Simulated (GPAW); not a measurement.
Consider BaPbO3 (C2/m).

```cif
data_structure
_symmetry_space_group_name_H-M 'P 1'
_symmetry_Int_Tables_number 1
_cell_length_a 6.0146
_cell_length_b 6.0146
_cell_length_c 6.0118
_cell_angle_alpha 119.892
_cell_angle_beta 119.892
_cell_angle_gamma 89.661
_cell_volume 154.73
loop_
_atom_site_label
_atom_site_type_symbol
_atom_site_fract_x
_atom_site_fract_y
_atom_site_fract_z
_atom_site_occupancy
Pb1 Pb 0.50000 0.00000 0.50000 1
Pb2 Pb 0.00000 0.50000 0.50000 1
Ba3 Ba 0.25320 0.25320 0.00420 1
Ba4 Ba 0.74680 0.74680 0.99580 1
O5 O 0.71500 0.28500 0.50000 1
O6 O 0.28500 0.71500 0.50000 1
O7 O 0.19260 0.19260 0.44760 1
O8 O 0.80740 0.80740 0.55240 1
O9 O 0.27650 0.72350 0.00000 1
O10 O 0.72350 0.27650 0.00000 1
```

Absorber: atom 5, with 2 Pb at 2.15 Å (bent, 164°, site symmetry 2). Method: GPAW, LDA, excited-electron core hole (neutral cell), 10-atom cell with 6.0 Å between holes, 5×4×4 k points, dipole transitions, Gaussian full width 0.9 eV up to 4 eV, rising linearly to 3.5 eV at 25 eV, without spin-orbit coupling.

Where do the maxima of the O K edge fall?

Main maxima up to 24 eV above the zero (height): 1.4 eV (1.04), 4.3 eV (2.42), 7.7 eV (1.47), 11.7 eV (0.94) and 15.6 eV (0.73). A K edge sees empty p states on the absorber. The total-energy difference is 532.77 eV. One term is added: -8.83 eV, since the hole is spin-paired here and a spin-polarised one costs that much less in the free atom (computed apart). The photon energy is then 523.94 eV. The functional leaves an error in such absolute values: in the free atom LDA prices this hole 4.1 eV below PBE (computed apart), and PBE is itself good to a few eV.

The O K spectrum (energy from the lowest empty level; intensity scaled to a mean of 1 over the first 20 eV; polarised curves are means over the symmetry-equivalent atoms):

| E (eV) | isotropic | ε ∥ x | ε ∥ y | ε ∥ z |
| --- | --- | --- | --- | --- |
| -2.0 | 0.00 | 0.00 | 0.00 | 0.00 |
| -1.5 | 0.00 | 0.00 | 0.00 | 0.00 |
| -1.0 | 0.01 | 0.04 | 0.00 | 0.00 |
| -0.5 | 0.18 | 0.53 | 0.01 | 0.01 |
| 0.0 | 0.61 | 1.73 | 0.06 | 0.05 |
| 0.5 | 0.73 | 2.02 | 0.10 | 0.06 |
| 1.0 | 0.88 | 2.44 | 0.13 | 0.07 |
| 1.5 | 1.03 | 2.89 | 0.13 | 0.07 |
| 2.0 | 0.69 | 1.93 | 0.09 | 0.06 |
| 2.5 | 0.52 | 1.16 | 0.14 | 0.25 |
| 3.0 | 0.66 | 0.55 | 0.42 | 1.01 |
| 3.5 | 1.42 | 0.69 | 1.48 | 2.08 |
| 4.0 | 2.26 | 1.41 | 2.88 | 2.49 |
| 4.5 | 2.38 | 1.42 | 3.26 | 2.47 |
| 5.0 | 2.01 | 1.16 | 2.69 | 2.19 |
| 5.5 | 1.53 | 1.41 | 1.57 | 1.61 |
| 6.0 | 1.34 | 1.93 | 0.94 | 1.15 |
| 6.5 | 1.30 | 2.14 | 0.79 | 0.96 |
| 7.0 | 1.36 | 2.22 | 0.85 | 1.00 |
| 7.5 | 1.46 | 2.26 | 0.98 | 1.12 |
| 8.0 | 1.45 | 2.10 | 1.06 | 1.20 |
| 8.5 | 1.36 | 1.86 | 1.03 | 1.18 |
| 9.0 | 1.27 | 1.67 | 1.04 | 1.09 |
| 9.5 | 1.13 | 1.39 | 1.07 | 0.94 |
| 10.0 | 0.95 | 0.94 | 1.07 | 0.85 |
| 10.5 | 0.84 | 0.50 | 1.10 | 0.92 |
| 11.0 | 0.87 | 0.27 | 1.22 | 1.11 |
| 11.5 | 0.93 | 0.23 | 1.31 | 1.27 |
| 12.0 | 0.92 | 0.25 | 1.24 | 1.28 |
| 12.5 | 0.82 | 0.29 | 1.02 | 1.13 |
| 13.0 | 0.68 | 0.32 | 0.80 | 0.94 |
| 13.5 | 0.61 | 0.34 | 0.66 | 0.83 |
| 14.0 | 0.60 | 0.35 | 0.63 | 0.84 |
| 14.5 | 0.65 | 0.35 | 0.68 | 0.92 |
| 15.0 | 0.70 | 0.34 | 0.76 | 1.01 |
| 15.5 | 0.73 | 0.33 | 0.83 | 1.03 |
| 16.0 | 0.72 | 0.32 | 0.87 | 0.98 |
| 16.5 | 0.69 | 0.32 | 0.88 | 0.89 |
| 17.0 | 0.66 | 0.32 | 0.86 | 0.79 |
| 17.5 | 0.63 | 0.33 | 0.84 | 0.72 |
| 18.0 | 0.61 | 0.35 | 0.81 | 0.67 |
| 18.5 | 0.61 | 0.39 | 0.79 | 0.64 |
| 19.0 | 0.62 | 0.43 | 0.80 | 0.63 |
| 19.5 | 0.65 | 0.48 | 0.82 | 0.64 |
| 20.0 | 0.68 | 0.53 | 0.85 | 0.68 |
| 20.5 | 0.73 | 0.58 | 0.88 | 0.73 |
| 21.0 | 0.77 | 0.63 | 0.90 | 0.78 |
| 21.5 | 0.81 | 0.68 | 0.92 | 0.84 |
| 22.0 | 0.85 | 0.75 | 0.93 | 0.89 |
| 22.5 | 0.89 | 0.81 | 0.93 | 0.94 |
| 23.0 | 0.93 | 0.88 | 0.94 | 0.98 |
| 23.5 | 0.97 | 0.95 | 0.95 | 1.00 |
| 24.0 | 1.00 | 1.03 | 0.96 | 1.03 |
| 24.5 | 1.04 | 1.10 | 0.97 | 1.05 |
| 25.0 | 1.09 | 1.19 | 0.99 | 1.08 |
| 25.5 | 1.14 | 1.30 | 1.02 | 1.10 |
| 26.0 | 1.21 | 1.43 | 1.06 | 1.13 |
| 26.5 | 1.27 | 1.58 | 1.09 | 1.15 |
| 27.0 | 1.32 | 1.72 | 1.09 | 1.15 |
| 27.5 | 1.35 | 1.85 | 1.07 | 1.12 |
| 28.0 | 1.34 | 1.94 | 1.03 | 1.06 |
| 28.5 | 1.31 | 1.99 | 0.97 | 0.97 |
| 29.0 | 1.26 | 1.99 | 0.91 | 0.89 |
| 29.5 | 1.21 | 1.95 | 0.86 | 0.81 |
| 30.0 | 1.14 | 1.86 | 0.82 | 0.75 |
| 30.5 | 1.08 | 1.74 | 0.79 | 0.71 |
| 31.0 | 1.02 | 1.60 | 0.78 | 0.69 |
| 31.5 | 0.98 | 1.44 | 0.79 | 0.70 |
| 32.0 | 0.94 | 1.29 | 0.80 | 0.73 |

The unit cell's mesh shows no gap over 0.35 eV. That is right for a metallic compound; for a small-gap or correlated insulator it would be the fault of the functional or of the assumed magnetic order, and the hole would be screened too well. The crystal has 3 inequivalent O sites and not all are shown here, while a measurement adds them all. The holes are only 6.0 Å apart, so the shape is probably not converged with cell size; no larger cell was run here. The mesh is coarse (0.32 Å⁻¹ between points), so small maxima may be mesh ripples. Lifetime broadening is put in by hand, and intensities beyond about 20 eV depend on it and on the partial waves. The structure is a published determination, not relaxed.

Run times and hardware (GPAW, LDA, BaPbO3, 10 atoms, cutoff 500 eV), all on 4 MPI ranks of Arm Neoverse V2, shared host:

| run | k-mesh | spectrum's k-mesh | empty bands | core hole | wall time |
| --- | --- | --- | --- | --- | --- |
| SCF | 4×4×5 | – | – | – | 28 s |
| core-level spectrum | 4×4×4 | 5×4×4 | 95 | XCH | 1.7 min |

[Banner, clock and machine lines of the logs are left out without a mark of their own.]

[Logs are printed without paths, hosts, clocks, repeated set-up lines and the standing remarks that a program may print on its own settings, such as how far it seeks lower states.]

[Hosts, paths, dates, database ids (printed as entryN), source tags and the programs' standing remarks are cut or masked in the printed files.]

[Lists of maxima count a maximum above −3 eV only where it reaches 4 % of the highest in the window and stands out from its surroundings by 2 % of it (1.5 % where it reaches 55 %); shoulders and weaker maxima are passed over, and of the rest the first, up to two pre-edge ones and the few strongest are named.]
